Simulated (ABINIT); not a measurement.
**Beyond one shot: BeS (F-43m)**

How far does self-consistency move the gap of BeS (F-43m)?

Program: ABINIT 10.8.3. Level of theory: PBE and many-body steps on it, plane waves. Results are calculated unless marked as measured.

The database entry behind the starting cell differs from later determinations by our own check (0.1 to 0.3 % short, probably kX units), so it need not match the best structure at ambient conditions.

## (1) The structure

The structure is cubic, space group F-43m (No. 216). Conventional cell: a = 4.850 Å, b = 4.850 Å, c = 4.850 Å, α = 90.00°, β = 90.00°, γ = 90.00°. Be has 4 S at 2.10 Å nearest. S has 4 Be at 2.10 Å nearest. Farther neighbours and most contacts between anions are not listed.

The cell and positions come from the Crystallography Open Database and are kept as given unless a step says otherwise.

## (2) Empty states on the mesh, 4×4×4 mesh, 30 bands

This step: ABINIT 10.8.3; DFT, PBE, plane waves, norm-conserving pseudopotentials.

The sums over transitions need many empty states on a uniform mesh; this step solves for them.

run.abi

```
acell 3*1.0 Angstrom
rprim 
  0.000000000000 2.425000000000 2.425000000000
  2.425000000000 -0.000000000000 2.425000000000
  2.425000000000 2.425000000000 -0.000000000000
ntypat 2
znucl 4 16
natom 2
typat 1 2
xred 
  0.000000000000 0.000000000000 0.000000000000
  0.250000000000 0.250000000000 0.250000000000
pp_dirpath "pseudos"
pseudos "Be.upf, S.upf"
ecut 38
ngkpt 4 4 4
nshiftk 1
shiftk 0 0 0
kptopt 1
chksymbreak 0
iscf -2
irdden 1
istwfk *1
nband 30
nbdbuf 4
tolwfr 1e-09
nstep 60
prtvol 0
indata_prefix "in"
outdata_prefix "out"
tmpdata_prefix "tmp"
```

Launch:

```
$ OMP_NUM_THREADS=1 mpirun -n 4 abinit run.abi > log
```

Numbers of over 12 decimals in the logs are rounded to 6 here.

Log:

```text
.Version 10.8.3 of ABINIT. v10.8.2 released Aug 2026.

 Symmetries : space group F-4 3 m (#216); Bravais cF (face-center cubic)
[... echo of the input left out ...]
== DATASET  1 ==================================================================
-   mpi_nproc: 4, omp_nthreads: 1 (-1 if OMP is not activated)

--- !DatasetInfo
iteration_state: {dtset: 1, }
dimensions: {natom: 2, nkpt: 8, mband: 30, nsppol: 1, nspinor: 1, nspden: 1, mpw: 2180, }
cutoff_energies: {ecut:  38.0, pawecutdg:  -1.0, }
[...]
0.35691    0.60540    0.60540    0.68921    0.74886    0.74886    0.74886    0.93957
   1.18935    1.18935    1.18935    1.36106    1.36106    1.36106    1.40327    1.40327
   1.62066    1.62066    1.62066    1.95955    1.96542    1.96900
 prteigrs : prtvol=0 or 1, do not print more k-points.

== END DATASET(S) ==============================================================
================================================================================

 -outvars: echo values of variables after computation  --------
            nband          30
             nkpt           8
          spgroup         216
 [... the other variables as echoed above ...]

 Calculation completed.
```

It took 3.3 s on 4 MPI ranks of Arm Neoverse V1, shared host; peak memory 0.29 GiB.

This step gave:

| Property | Result |
| --- | --- |
| gap | 3.114 eV |
| k of the valence top | 0, 0, 0 |
| k of the conduction bottom | 0.5, 0.5, 0 |
| least direct gap | 5.664 eV |
| k points computed | 8 |
| lowest point of the top converged band, above the valence top | 37.24 eV |

On this mesh the gap is 3.114 eV.

The density comes from a self-consistent run that is not shown.

## (3) Screening, 4×4×4 mesh, 26 bands, screening to 108.8 eV

The RPA dielectric matrix is built and inverted for each q.

This step: RPA screening on PBE, plane waves, norm-conserving pseudopotentials.

Edit run.abi of step 2 so:

```diff
@@ -20,10 +20,11 @@
 chksymbreak 0
-iscf -2
-irdden 1
 istwfk *1
-nband 30
-nbdbuf 4
-tolwfr 1e-09
-nstep 60
-prtvol 0
+occopt 1
+irdwfk 1
+optdriver 3
+nband 26
+ecuteps 4
+inclvkb 2
+awtr 1
+symchi 1
 indata_prefix "in"
```

Log:

```text
.Version 10.8.3 of ABINIT. v10.8.2 released Aug 2026.

 Symmetries : space group F-4 3 m (#216); Bravais cF (face-center cubic)
[... echo of the input left out ...]
== DATASET  1 ==================================================================
-   mpi_nproc: 4, omp_nthreads: 1 (-1 if OMP is not activated)

--- !DatasetInfo
iteration_state: {dtset: 1, }
dimensions: {natom: 2, nkpt: 8, mband: 26, nsppol: 1, nspinor: 1, nspden: 1, mpw: 2180, }
cutoff_energies: {ecut:  38.0, pawecutdg:  -1.0, }
electrons: {nelect:   1.00000000E+01, charge:   0.00000000E+00, occopt:   1.00000000E+00, tsmear:   1.00000000E-02, }

 SCREENING: Calculation of the susceptibility and dielectric matrices

 Based on a program developped by R.W. Godby, V. Olevano, G. Onida, and L. Reining.
 Incorporated in ABINIT by V. Olevano, G.-M. Rignanese, and M. Torrent.
.Using double precision arithmetic ; gwpc =  8

[... cell and pseudopotentials left out ...]
--------------------------------------------------------------------------------

 ==== K-mesh for the wavefunctions ====
 Number of points in the irreducible wedge :     8
[... list of points left out ...]
 Together with 24 symmetry operations and time-reversal symmetry
 yields    64 points in the full Brillouin Zone.

 ==== Q-mesh for the screening function ====
 Number of points in the irreducible wedge :     8
[... list of points left out ...]
 Together with 24 symmetry operations and time-reversal symmetry
 yields    64 points in the full Brillouin Zone.

 setmesh: FFT mesh size selected  =    24x   24x   24
          total number of points  =        13824

 vcoul_init : cutoff-mode = AUXILIARY_FUNCTION
 q-points for optical limit:   1
     1)      0.000010    0.000020    0.000030

- screening: taking advantage of time-reversal symmetry
- Maximum band index for partially occupied states nbvw = 5
- Remaining bands to be divided among processors   nbcw = 21
- Number of bands treated by each node ~5

 Number of electrons calculated from density =   10.0000; Expected =   10.0000
 average of density, n =  0.051956
 r_s =    1.6625
 omega_plasma =   21.9874 [eV]

 calculating chi0 at frequencies [eV] :
  1    0.000000E+00    0.000000E+00
  2    0.000000E+00    2.198744E+01

--------------------------------------------------------------------------------
  q-point number  1        q = ( 0.000000, 0.000000, 0.000000) [r.l.u.]
--------------------------------------------------------------------------------
[... chi0 elements left out ...]
 For q-point:  0.000010 0.000020 0.000030
  dielectric constant =   5.7398
  dielectric constant without local fields =   6.6407

  Average fulfillment of the sum rule on Im[epsilon] for q-point    1 :     47.79  [%]
[... wings left out ...]
  q-point number  2        q = ( 0.250000, 0.000000, 0.000000) [r.l.u.]
--------------------------------------------------------------------------------
[... chi0 elements left out ...]
  Average fulfillment of the sum rule on Im[epsilon] for q-point    2 :     69.18  [%]

 [... 6 further q-points ...]
```

Run time: 3.1 s. Hardware: 4 MPI ranks; peak memory 0.4 GiB; 12 s of CPU time.

This step gave:

* ε∞ with local fields, on this mesh, along the program's q direction: 5.740
* the same without local fields: 6.641
* plasma frequency: 21.99 eV
* plane waves in the screening matrix: 65

Local fields lower ε∞ by 14 %. On a Γ-centred mesh this coarse the value itself is usually too large, while a short band sum pulls it down.

## (4) G0W0

The self-energy is evaluated for the states that the input lists, and the levels follow from it, in one-shot runs by the linearised quasiparticle equation.

This step: G0W0 on PBE, plane waves, norm-conserving pseudopotentials.

Edit run.abi of step 3 so:

```diff
@@ -23,8 +23,17 @@
 irdwfk 1
-optdriver 3
+optdriver 4
 nband 26
+gwcalctyp 0
+ecutsigx 38
+symsigma 1
+nkptgw 2
+kptgw 
+  0.0000000000 0.0000000000 0.0000000000
+  0.5000000000 0.5000000000 0.0000000000
+bdgw 
+  3 8
+  4 7
 ecuteps 4
-inclvkb 2
-awtr 1
-symchi 1
+irdscr 1
+ppmodel 1
 indata_prefix "in"
```

Log:

```text
.Version 10.8.3 of ABINIT. v10.8.2 released Aug 2026.

 Symmetries : space group F-4 3 m (#216); Bravais cF (face-center cubic)
[... echo of the input left out ...]
== DATASET  1 ==================================================================
-   mpi_nproc: 4, omp_nthreads: 1 (-1 if OMP is not activated)

--- !DatasetInfo
iteration_state: {dtset: 1, }
dimensions: {natom: 2, nkpt: 8, mband: 26, nsppol: 1, nspinor: 1, nspden: 1, mpw: 2180, }
cutoff_energies: {ecut:  38.0, pawecutdg:  -1.0, }
electrons: {nelect:   1.00000000E+01, charge:   0.00000000E+00, occopt:   1.00000000E+00, tsmear:   1.00000000E-02, }

 SIGMA: Calculation of the GW corrections

 Based on a program developped by R.W. Godby, V. Olevano, G. Onida, and L. Reining.
 Incorporated in ABINIT by V. Olevano, G.-M. Rignanese, and M. Torrent.
.Using double precision arithmetic ; gwpc =  8

[... cell and pseudopotentials left out ...]
--------------------------------------------------------------------------------

 ==== K-mesh for the wavefunctions ====
 Number of points in the irreducible wedge :     8
[... list of points left out ...]
 Together with 24 symmetry operations and time-reversal symmetry
 yields    64 points in the full Brillouin Zone.

 ==== Q-mesh for screening function ====
 Number of points in the irreducible wedge :     8
[... list of points left out ...]
 Together with 24 symmetry operations and time-reversal symmetry
 yields    64 points in the full Brillouin Zone.

 vcoul_init : cutoff-mode = AUXILIARY_FUNCTION
 q-points for optical limit:   1
     1)      0.000010    0.000020    0.000030
 setmesh: FFT mesh size selected  =    36x   36x   36
          total number of points  =        46656

 Number of electrons calculated from density =   10.0000; Expected =   10.0000
 average of density, n =  0.051956
 r_s =    1.6625
 omega_plasma =   21.9874 [eV]

 === KS Band Gaps ===
  >>>> For spin  1
   Minimum direct gap =   5.6639 [eV], located at k-point      :   0.0000  0.0000  0.0000
   Fundamental gap    =   3.1135 [eV], Top of valence bands at :   0.0000  0.0000  0.0000
                                       Bottom of conduction at :   0.5000  0.5000  0.0000
 SIGMA fundamental parameters:
 PLASMON POLE MODEL  1
 number of plane-waves for SigmaX                 2109
 number of plane-waves for SigmaC and W             65
 number of plane-waves for wavefunctions          2109
 number of bands                                    26
 number of independent spin polarizations            1
 number of spinorial components                      1
 number of k-points in IBZ                           8
 number of q-points in IBZ                           8
 number of symmetry operations                      24
 number of k-points in BZ                           64
 number of q-points in BZ                           64
 number of frequencies for dSigma/dE                 9
 frequency step for dSigma/dE [eV]                0.25
 number of omega for Sigma on real axis              0
 max omega for Sigma on real axis  [eV]           0.00
 zcut for avoiding poles [eV]                     0.10

 EPSILON^-1 parameters (SCR file):
 dimension of the eps^-1 matrix on file             65
 dimension of the eps^-1 matrix used                65
 number of plane-waves for wavefunctions          2109
 number of bands                                    26
 number of q-points in IBZ                           8
 number of frequencies                               2
 number of real frequencies                          1
 number of imag frequencies                          1

 matrix elements of self-energy operator (all in [eV])

 Perturbative Calculation

--- !SelfEnergy_ee
iteration_state: {dtset: 1, }
kpoint     : [   0.000,    0.000,    0.000, ]
spin       : 1
KS_gap     :    5.664
QP_gap     :    7.475
Delta_QP_KS:    1.811
data: !SigmaeeData |
     Band     E0 <VxcDFT>   SigX SigC(E0)      Z dSigC/dE  Sig(E)    E-E0       E
        3   3.822 -13.734 -16.694   2.291   0.800  -0.251 -14.269  -0.536   3.286
        4   3.822 -13.734 -16.694   2.291   0.800  -0.251 -14.269  -0.536   3.286
        5   3.822 -13.734 -16.694   2.291   0.800  -0.251 -14.269  -0.536   3.286
        6   9.486 -11.063  -5.752  -3.748   0.816  -0.226  -9.788   1.275  10.761
        7   9.486 -11.063  -5.752  -3.748   0.816  -0.226  -9.788   1.275  10.761
        8   9.486 -11.063  -5.752  -3.748   0.816  -0.226  -9.788   1.275  10.761

--- !SelfEnergy_ee
iteration_state: {dtset: 1, }
kpoint     : [   0.500,    0.500,    0.000, ]
spin       : 1
KS_gap     :    5.752
QP_gap     :    7.239
Delta_QP_KS:    1.487
data: !SigmaeeData |
     Band     E0 <VxcDFT>   SigX SigC(E0)      Z dSigC/dE  Sig(E)    E-E0       E
        4   1.183 -12.598 -16.427   2.867   0.790  -0.265 -13.358  -0.759   0.424
        5   1.183 -12.598 -16.427   2.867   0.790  -0.265 -13.358  -0.759   0.424
        6   6.935  -9.342  -5.026  -3.437   0.828  -0.208  -8.614   0.728   7.663
        7   8.740 -10.497  -5.690  -3.557   0.822  -0.216  -9.469   1.028   9.768

== END DATASET(S) ==============================================================
================================================================================

 -outvars: echo values of variables after computation  --------
           etotal      0.0000000000E+00
            nband          26
             nkpt           8
          spgroup         216
 [... the other variables as echoed above ...]

 Calculation completed.
```

The job ended after 2.2 s (4 MPI ranks; peak memory 0.12 GiB).

Numbers from this step:

```
G0W0 gap on the points computed              : 4.377 eV
starting gap on the mesh                     : 3.114 eV
k of the valence top                         : 0, 0, 0
k of the conduction bottom                   : 0.5, 0.5, 0
Z at the valence top                         : 0.8
Z at the conduction bottom                   : 0.828
least direct G0W0 gap on the computed points : 7.239 eV
```

The gap on the mesh goes from 3.11 eV to 4.38 eV, a correction of +1.26 eV.

## (5) Self-consistent COHSEX, cycle 1

This step: self-consistent COHSEX on PBE, plane waves, norm-conserving pseudopotentials.

Edit run.abi of step 4 so:

```diff
@@ -25,15 +25,26 @@
 nband 26
-gwcalctyp 0
+gwcalctyp 27
 ecutsigx 38
-symsigma 1
-nkptgw 2
+symsigma 0
+nkptgw 8
 kptgw 
   0.0000000000 0.0000000000 0.0000000000
+  0.2500000000 0.0000000000 0.0000000000
+  0.5000000000 0.0000000000 0.0000000000
+  0.2500000000 0.2500000000 0.0000000000
+  0.5000000000 0.2500000000 0.0000000000
+  -0.2500000000 0.2500000000 0.0000000000
   0.5000000000 0.5000000000 0.0000000000
+  -0.2500000000 0.5000000000 0.2500000000
 bdgw 
-  3 8
-  4 7
+  1 11
+  1 11
+  1 11
+  1 11
+  1 11
+  1 11
+  1 11
+  1 11
 ecuteps 4
 irdscr 1
-ppmodel 1
 indata_prefix "in"
```

Log:

```text
.Version 10.8.3 of ABINIT. v10.8.2 released Aug 2026.

 Symmetries : space group F-4 3 m (#216); Bravais cF (face-center cubic)
[... echo of the input left out ...]
== DATASET  1 ==================================================================
-   mpi_nproc: 4, omp_nthreads: 1 (-1 if OMP is not activated)

--- !DatasetInfo
iteration_state: {dtset: 1, }
dimensions: {natom: 2, nkpt: 8, mband: 26, nsppol: 1, nspinor: 1, nspden: 1, mpw: 2180, }
cutoff_energies: {ecut:  38.0, pawecutdg:  -1.0, }
electrons: {nelect:   1.00000000E+01, charge:   0.00000000E+00, occopt:   1.00000000E+00, tsmear:   1.00000000E-02, }

 SIGMA: Calculation of the GW corrections

 Based on a program developped by R.W. Godby, V. Olevano, G. Onida, and L. Reining.
 Incorporated in ABINIT by V. Olevano, G.-M. Rignanese, and M. Torrent.
.Using double precision arithmetic ; gwpc =  8

[... cell and pseudopotentials left out ...]
--------------------------------------------------------------------------------

 ==== K-mesh for the wavefunctions ====
 Number of points in the irreducible wedge :     8
[... list of points left out ...]
 Together with 24 symmetry operations and time-reversal symmetry
 yields    64 points in the full Brillouin Zone.

 ==== Q-mesh for screening function ====
 Number of points in the irreducible wedge :     8
[... list of points left out ...]
 Together with 24 symmetry operations and time-reversal symmetry
 yields    64 points in the full Brillouin Zone.

 vcoul_init : cutoff-mode = AUXILIARY_FUNCTION
 q-points for optical limit:   1
     1)      0.000010    0.000020    0.000030
 setmesh: FFT mesh size selected  =    36x   36x   36
          total number of points  =        46656

 Number of electrons calculated from density =   10.0000; Expected =   10.0000
[...]
QP_gap     :    7.993
Delta_QP_KS:    2.242
data: !SigmaeeData |
     Band     E_DFT   <VxcDFT>   E(N-1)  <Hhartree>   SigX  SigC[E(N-1)]    Z     dSigC/dE  Sig[E(N)]  DeltaE  E(N)_pert E(N)_diago
[...]
--- !SelfEnergy_ee
iteration_state: {dtset: 1, }
kpoint     : [  -0.250,    0.500,    0.250, ]
spin       : 1
KS_gap     :    9.803
QP_gap     :   12.157
Delta_QP_KS:    2.353
data: !SigmaeeData |
     Band     E_DFT   <VxcDFT>   E(N-1)  <Hhartree>   SigX  SigC[E(N-1)]    Z     dSigC/dE  Sig[E(N)]  DeltaE  E(N)_pert E(N)_diago
[...]
10    18.022   -12.542    18.022    30.564    -5.138    -7.058     1.000     0.000   -12.196     0.346    18.368    18.369
       11    18.260   -11.818    18.260    30.078    -4.665    -7.052     1.000     0.000   -11.717     0.101    18.360    18.375

 New Fermi energy :        1.328896E-01 Ha ,    3.616110E+00 eV
 New Exchange energy :    -4.421916E+00 Ha ,   -1.203265E+02 eV

 === QP Band Gaps ===
  >>>> For spin  1
   Minimum direct gap =   7.9938 [eV], located at k-point      :   0.5000  0.5000  0.0000
   Fundamental gap    =   5.0816 [eV], Top of valence bands at :   0.0000  0.0000  0.0000
                                       Bottom of conduction at :   0.5000  0.5000  0.0000

 writing QP data on file : out_QPS

 Convergence of QP corrections
 >>>>> For spin  1 <<<<<
.  kptgw no:  1; Maximum DeltaE = ( -10.574   0.000) for band index:  1
.  kptgw no:  2; Maximum DeltaE = ( -10.575   0.000) for band index:  1
.  kptgw no:  3; Maximum DeltaE = ( -10.576   0.000) for band index:  1
[...]
.  kptgw no:  7; Maximum DeltaE = ( -10.576   0.000) for band index:  1
.  kptgw no:  8; Maximum DeltaE = ( -10.576   0.000) for band index:  1

== END DATASET(S) ==============================================================
================================================================================

 -outvars: echo values of variables after computation  --------
           etotal      0.0000000000E+00
            nband          26
             nkpt           8
          spgroup         216
 [... the other variables as echoed above ...]

 Calculation completed.
```

Run time: 11 s. Hardware: 4 MPI ranks; peak memory 0.67 GiB; 45 s of CPU time.

This step gave:

```yaml
quasiparticle_gap_on_the_mesh: 5.082 eV
gap_of_the_density_functional_on_the_mesh: 3.114 eV
k_of_the_valence_top: 0, 0, 0
k_of_the_conduction_bottom: 0.5, 0.5, 0
z_at_the_valence_top: 1
z_at_the_conduction_bottom: 1
least_direct_quasiparticle_gap_on_the_computed_points: 7.994 eV
```

Against G0W0 in ABINIT (4×4×4 mesh, 26 bands, screening to 108.8 eV, Godby-Needs plasmon pole), the gap moves by +0.705 eV.

(Part 1 of 3 ends here.)

[Paths, hosts, dates, memory and timing lines, banners, echoed tables and standing remarks are left out of the program output.]

[Logs are printed without paths, hosts, clocks, repeated set-up lines and the standing remarks that a program may print on its own settings, such as how far it seeks lower states.]

[Runs of the session that timed out or met a known fault of the program may be left out.]

[Hosts, paths, dates, database ids (printed as entryN), source tags and the programs' standing remarks are cut or masked in the printed files.]

[G0W0 gaps are taken among the corrected bands and points alone; a level outside them can change the order at an edge.]

[Where the unnamed code stands beside ABINIT at settings called matched, ABINIT's density can come from a denser mesh and the files from another edition; pairs whose starting gaps differed by over 0.03 eV were left out, so agreement reads better than it is.]
